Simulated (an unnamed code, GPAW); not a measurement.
# Nb2SiO2 (model structure): convergence and level of theory in optics

Settings are changed, step by step, from a base run on Nb2SiO2 (model structure). The cell was made here by substitution or stacking, whether or not such a phase is known. It was built so: All C replaced by Si and S replaced by O in the P-3m1 structure of Nb2CS2. The cell is first relaxed with the unnamed code.

Main program and level: GPAW 26.7.0; DFT, LDA, plane-wave PAW (GPAW data sets), scalar-relativistic, RPA, optical limit.

Most raw output is cut from this account.

## 1. Starting point

Symmetry: P-3m1, No. 164, trigonal system. Conventional cell: a = 3.063 Å, b = 3.063 Å, c = 8.008 Å, α = 90.00°, β = 90.00°, γ = 120.00°. Nb has 3 Si at 2.10 Å and 3 O at 2.34 Å nearest. Nearest to Si lie 6 Nb at 2.10 Å. Nearest to O lie 3 Nb at 2.34 Å. All C replaced by Si and S replaced by O in the P-3m1 structure of Nb2CS2. Farther neighbours and most contacts between anions are not listed.

Coordinates:

```cif
data_structure
_symmetry_space_group_name_H-M 'P 1'
_symmetry_Int_Tables_number 1
_cell_length_a 3.0630
_cell_length_b 3.0630
_cell_length_c 8.0083
_cell_angle_alpha 90.000
_cell_angle_beta 90.000
_cell_angle_gamma 120.000
_cell_volume 65.07
loop_
_atom_site_label
_atom_site_type_symbol
_atom_site_fract_x
_atom_site_fract_y
_atom_site_fract_z
_atom_site_occupancy
Nb1 Nb 0.66667 0.33333 0.85900 1
Nb2 Nb 0.33333 0.66667 0.14100 1
Si3 Si 0.00000 0.00000 0.00000 1
O4 O 0.66667 0.33333 0.33300 1
O5 O 0.33333 0.66667 0.66700 1
```

## 2. Relaxation

Spectra hang on bond lengths, so the cell is first brought to its minimum.

This step: DFT, LDA, plane-wave PAW, default files, scalar-relativistic, relaxation (unnamed code).

input.yaml reads:

```yaml
crystal:
  lattice:
    - [3.06295717, -2.9e-09, 0.0]
    - [-1.5314785825, 2.6525987214, 0.0]
    - [0.0, 0.0, 8.00828844]
  atoms:
    - { symbol: Nb, position: [0.6666666667, 0.3333333333, 0.859] }
    - { symbol: Nb, position: [0.3333333333, 0.6666666667, 0.141] }
    - { symbol: Si, position: [0.0, 0.0, 0.0] }
    - { symbol: O, position: [0.6666666667, 0.3333333333, 0.333] }
    - { symbol: O, position: [0.3333333333, 0.6666666667, 0.667] }
kpoints:
  mp_grid: { grid: [8, 8, 3] }
scf:
  occupations: { method: fermi_dirac, width: 0.05 }
hamiltonian:
  xc: lda
output:
  forces: true
  stress: true
relax:
  f_tol: 0.02
  max_steps: 50
  cell: {}
```

On the command line:

```sh
$ dft run input.yaml --threads 1 --pin off --max-ram 4096MiB --backend cpu --events-out ev --progress --plain --runs-dir out
```

It took 33 s on 1 thread of Intel Xeon Platinum 8488C (Sapphire Rapids), shared host; peak memory 0.41 GiB.

Step by step:

```tsv
step	energy less that of the first step (eV)	largest force component (eV/Å)	pressure (GPa)	volume (Å³)
1	0.0000	18.6847	60.32	65.07
2	-6.5448	8.8241	23.81	68.14
3	-9.1430	2.7527	13.81	72.44
4	-9.5734	0.8681	4.78	78.22
5	-9.7340	0.5051	2.31	76.69
6	-9.9756	0.5000	2.22	72.56
7	-10.2562	0.9789	4.58	68.44
8	-10.4822	0.6209	-1.00	67.00
9	-10.5553	0.4453	-3.88	66.84
10	-10.6440	0.2641	-3.46	67.24
11	-10.6705	0.0521	0.88	66.23
12	-10.6658	0.2430	-1.35	67.07
13	-10.6722	0.0088	0.21	66.49
14	-10.6722	0.0025	0.00	66.52
15*	-10.6915	0.0025	0.33	66.52
16	-10.6926	0.0129	-0.04	67.02
17	-10.6925	0.0021	-0.01	67.08
18*	-10.6945	0.0024	0.00	67.08
19	-10.6944	0.0006	0.01	67.12
20*	-10.6946	0.0006	0.01	67.12
```

Relaxation steps marked * repeat the geometry before them on a plane-wave basis chosen anew for their cell, so energy and pressure can jump there. Relaxation step 12 was tried and not accepted.

Forces are held to the 12 operations that the run works with; a distortion that breaks them can't arise in this run.

```tsv
conventional cell, symmetrised	before	after	change
a (Å)	3.063	2.974	-2.9 %
b (Å)	3.063	2.974	-2.9 %
c (Å)	8.008	8.764	+9.4 %
volume (Å³/atom)	13.01	13.42	+3.2 %
```

The atoms that moved most (Å, as changes of fractional coordinates times the final cell):

```tsv
atom	dx	dy	dz	length
Nb2	0.000	0.000	0.892	0.892
Nb1	0.000	0.000	-0.892	0.892
O4	0.000	0.000	0.287	0.287
O5	0.000	0.000	-0.287	0.287
```

The relaxed structure:

```xyz
5
Lattice="2.9739 0.0000 0.0000 -1.4870 2.5755 0.0000 0.0000 0.0000 8.7637" Properties=species:S:1:pos:R:3 pbc="T T T"
Nb    1.4870    0.8585    6.6357
Nb    0.0000    1.7170    2.1280
Si    0.0000    0.0000    0.0000
O     1.4870    0.8585    3.2051
O     0.0000    1.7170    5.5586
```

The relaxation ends with a largest force component of 6.1e-4 eV/Å and a pressure of 0.01 GPa.

## 3. Ground state

The self-consistent density comes first; it also tells whether there is a gap, which decides the occupations and the need for a Drude term.

This step: DFT, LDA, plane-wave PAW (GPAW data sets), scalar-relativistic, ground state (GPAW 26.7.0).

gs.py reads:

```python
from ase import Atoms
from ase.dft.bandgap import bandgap
from gpaw import GPAW, PW, FermiDirac

atoms = Atoms(['Nb', 'Nb', 'Si', 'O', 'O'],
              cell=[[2.973916284124, -0.000000002814, 0.000000000000],
                    [-1.486958139624, 2.575487052187, 0.000000000000],
                    [0.000000000000, 0.000000000000, 8.763698412500]],
              scaled_positions=[[0.666666666667, 0.333333333333, 0.757178152500],
                                [0.333333333333, 0.666666666667, 0.242821847500],
                                [0.000000000000, 1.000000000000, 1.000000000000],
                                [0.666666666667, 0.333333333333, 0.365724882300],
                                [0.333333333333, 0.666666666667, 0.634275117700]],
              pbc=[True, True, True])
atoms.calc = GPAW(mode=PW(400), xc='LDA', kpts={'size': (9, 9, 3), 'gamma': True},
                  occupations=FermiDirac(0.05), maxiter=150, txt='gs.txt')
print('energy (eV)', atoms.get_potential_energy())
print('Fermi level (eV)', atoms.calc.get_fermi_level())
print('valence electrons', atoms.calc.get_number_of_electrons())
print('gap (eV)', bandgap(atoms.calc, output=None)[0])
print('direct gap (eV)', bandgap(atoms.calc, direct=True, output=None)[0])
atoms.calc.write('gs.gpw')
```

On the command line:

```sh
$ OMP_NUM_THREADS=1 python gs.py
```

This step gave:

```
energy       : -44.31 eV
Fermi energy : 9.388 eV
electrons    : 42
```

There are states at the Fermi level within the smearing, so the occupations stay smeared and the carriers get a Drude term.

## 4. Bands for the response

The response needs many more empty bands than the density does.

This step: DFT, LDA, plane-wave PAW (GPAW data sets), scalar-relativistic, bands at fixed density (GPAW 26.7.0).

nscf.py reads:

```python
from ase.dft.bandgap import bandgap
from gpaw import GPAW, FermiDirac

calc = GPAW('gs.gpw').fixed_density(kpts={'size': (12, 12, 6), 'gamma': True}, nbands=51, convergence={'bands': 45},
                                    occupations=FermiDirac(0.05), txt='nscf.txt')
print('gap (eV)', bandgap(calc, output=None)[0])
print('direct gap (eV)', bandgap(calc, direct=True, output=None)[0])
print('top band over the Fermi level (eV)', min(calc.get_eigenvalues(kpt=k)[44] for k in range(len(calc.get_ibz_k_points()))) - calc.get_fermi_level())
calc.write('full.gpw', mode='all')
```

On the command line:

```sh
$ OMP_NUM_THREADS=1 python nscf.py
```

## 5. Dielectric function, RPA

Local fields let the induced charge screen the field inside the cell, which as a rule lowers ε, most along directions where the density is uneven.

This step: DFT, LDA, plane-wave PAW (GPAW data sets), scalar-relativistic, RPA, optical limit (GPAW 26.7.0).

df.py reads:

```python
from gpaw.response.df import DielectricFunction

df = DielectricFunction('full.gpw', frequencies={'type': 'nonlinear', 'domega0': 0.03, 'omega2': 8},
                        ecut=30,
                        eta=0.1,
                        nbands=45,
                        rate=0.2,
                        txt='df.txt')
for direction in ['x', 'z']:
    df.get_dielectric_function(xc='RPA', direction=direction, filename=f'df_{direction}.csv')
```

On the command line:

```sh
$ OMP_NUM_THREADS=1 python df.py
```

The Im ε has structure finer than the step of the table below, so its rows give means over 0.5 eV, whole bins alone (the curve runs from 0.619 to 17.6 eV). Peaks (eV: height): E ∥ x 1.91: 26.7; E ∥ z 9.68: 9.18, 11.33: 6.93.

Sum at mesh points, not converged in k. Table of Im ε by photon energy; means over each step:

```tsv
photon energy (eV)	E ∥ x	E ∥ z
1.0	38.8	8.17
1.5	23.4	3.62
2.0	23.9	1.52
2.5	16.2	0.869
3.0	9.66	1.07
3.5	10.2	1.65
4.0	9.46	2.03
4.5	8.74	2.09
5.0	8.71	2.13
5.5	6.71	2.18
6.0	6.38	3.25
6.5	6.66	3.36
7.0	7.16	3.03
7.5	6.17	3.20
8.0	4.73	3.94
8.5	4.74	5.22
9.0	4.90	6.83
9.5	3.79	8.66
10.0	2.75	8.39
10.5	2.73	6.54
11.0	2.42	6.10
11.5	1.61	6.02
12.0	1.48	4.27
12.5	1.29	3.97
13.0	1.28	3.24
13.5	1.19	2.90
14.0	1.09	2.06
14.5	0.814	1.47
15.0	0.717	1.19
15.5	0.701	1.07
16.0	0.737	1.01
16.5	0.731	0.842
17.0	0.878	0.698
```

## 6. Fewer bands

Transitions reach only as high as the empty bands summed, and the bands left out also lower the static response.

df.py: that of step 5 with these lines changed.

```diff
@@ -5,6 +5,6 @@
                         eta=0.1,
-                        nbands=45,
+                        nbands=29,
                         rate=0.2,
                         txt='df.txt')
-for direction in ['x', 'z']:
+for direction in ['x']:
     df.get_dielectric_function(xc='RPA', direction=direction, filename=f'df_{direction}.csv')
```

On the command line:

```sh
$ OMP_NUM_THREADS=1 python df.py
```

The runs together. Table of Im ε by photon energy; read off at these points:

```tsv
photon energy (eV)	base run	fewer bands
1.00	39.6	39.6
1.50	22.8	22.9
1.91	26.7	26.6
2.00	24.9	24.9
2.50	16.1	16.1
3.00	9.48	9.48
3.30	11.6	11.6
3.50	9.85	9.86
4.00	9.77	9.78
4.50	9.12	9.11
5.00	8.93	8.88
5.50	6.60	6.49
6.00	6.38	6.18
6.50	6.98	6.69
7.00	7.35	6.92
7.50	6.59	5.98
8.00	4.72	3.71
8.50	4.92	-
9.00	5.20	-
9.50	3.68	-
10.00	2.53	-
10.50	2.68	-
11.00	2.54	-
11.50	1.62	-
12.00	1.48	-
12.50	1.24	-
13.00	1.27	-
13.50	1.16	-
14.00	1.09	-
14.50	0.823	-
15.00	0.705	-
15.50	0.704	-
16.00	0.748	-
16.50	0.724	-
17.00	0.906	-
17.50	0.815	-
```

The Im ε (base run) has a distinct peak at 1.91 eV. 

## 7. Carrier damping, 0.01 eV

The carriers' scattering rate is a typed number in the Drude term.

df.py: that of step 6 with these lines changed.

```diff
@@ -5,4 +5,4 @@
                         eta=0.1,
-                        nbands=29,
-                        rate=0.2,
+                        nbands=45,
+                        rate=0.01,
                         txt='df.txt')
```

On the command line:

```sh
$ OMP_NUM_THREADS=1 python df.py
```

The Im ε has structure finer than the step of the table below, so its rows give means over 0.5 eV, whole bins alone (the curve runs from 0.619 to 17.6 eV). Peaks (eV: height): base run 1.91: 26.7; carrier damping, 0.01 eV 0.72: 41.8, 1.91: 25.9.

The runs together. Im ε against photon energy; means over each step:

```tsv
photon energy (eV)	base run	carrier damping, 0.01 eV
1.0	38.8	33.0
1.5	23.4	21.7
2.0	23.9	23.2
2.5	16.2	15.8
3.0	9.66	9.45
3.5	10.2	10.1
4.0	9.46	9.37
4.5	8.74	8.67
5.0	8.71	8.67
5.5	6.71	6.67
6.0	6.38	6.36
6.5	6.66	6.64
7.0	7.16	7.14
7.5	6.17	6.16
8.0	4.73	4.72
8.5	4.74	4.74
9.0	4.90	4.89
9.5	3.79	3.79
10.0	2.75	2.74
10.5	2.73	2.73
11.0	2.42	2.41
11.5	1.61	1.61
12.0	1.48	1.48
12.5	1.29	1.28
13.0	1.28	1.28
13.5	1.19	1.19
14.0	1.09	1.08
14.5	0.814	0.812
15.0	0.717	0.715
15.5	0.701	0.700
16.0	0.737	0.736
16.5	0.731	0.730
17.0	0.878	0.877
```

## 8. ALDA kernel

The adiabatic LDA kernel adds short-range exchange and correlation to the response; in crystals it binds no excitons.

This step: DFT, LDA, plane-wave PAW (GPAW data sets), scalar-relativistic, linear-response TDDFT with the ALDA kernel, optical limit (GPAW 26.7.0).

df.py reads:

```python
from gpaw.response.df import DielectricFunction

df = DielectricFunction('full.gpw', frequencies={'type': 'nonlinear', 'domega0': 0.03, 'omega2': 8},
                        ecut=30,
                        eta=0.1,
                        nbands=45,
                        rate=0.2,
                        txt='df.txt')
for direction in ['x']:
    df.get_dielectric_function(xc='ALDA', direction=direction, filename=f'df_{direction}.csv')
```

On the command line:

```sh
$ OMP_NUM_THREADS=1 python df.py
```

The Im ε has structure finer than the step of the table below, so its rows give means over 0.5 eV, whole bins alone (the curve runs from 0.619 to 17.6 eV). Peaks (eV: height): base run 1.91: 26.7; ALDA kernel 1.91: 26.8.

The runs together. Im ε against photon energy; means over each step:

```tsv
photon energy (eV)	base run	ALDA kernel
1.0	38.8	38.8
1.5	23.4	23.5
2.0	23.9	24.0
2.5	16.2	16.2
3.0	9.66	9.68
3.5	10.2	10.2
4.0	9.46	9.47
4.5	8.74	8.75
5.0	8.71	8.77
5.5	6.71	6.73
6.0	6.38	6.41
6.5	6.66	6.70
7.0	7.16	7.28
7.5	6.17	6.18
8.0	4.73	4.76
8.5	4.74	4.82
9.0	4.90	4.95
9.5	3.79	3.81
10.0	2.75	2.78
10.5	2.73	2.76
11.0	2.42	2.44
11.5	1.61	1.63
12.0	1.48	1.51
12.5	1.29	1.31
13.0	1.28	1.31
13.5	1.19	1.21
14.0	1.09	1.10
14.5	0.814	0.820
15.0	0.717	0.731
15.5	0.701	0.718
16.0	0.737	0.765
16.5	0.731	0.754
17.0	0.878	0.906
```

## 9. Outcome

What this shows: The carriers' damping of 0.2 eV is typed, not computed; it shapes the response at the lowest energies. The run has no spin polarisation; magnetic order or correlation, untested here, could change the spectrum. The curves end at 18 eV, about where the summed bands run out. In this version of GPAW the matrix elements of the optical limit are incomplete, which can lower ε − 1 by up to a tenth where first-row anions or d states rule, and shift it by more in d metals. GPAW's carrier term has the form −ωp²/(ω + i·rate)², which damps like twice the rate and fails at low energy, so the curves leave the lowest energies out. In the base run the sum runs over mesh points 0.20 Å⁻¹ apart with no interpolation, so peaks are partly noise of the mesh, and the Drude plasma energy, a sum over the Fermi surface, isn't converged.

[Machine, clock and banner lines and Python warnings are left out of the logs.]

[Logs are printed without paths, hosts, clocks, repeated set-up lines and the standing remarks that a program may print on its own settings, such as how far it seeks lower states.]

[Hosts, paths, dates, database ids (printed as entryN), source tags and the programs' standing remarks are cut or masked in the printed files.]
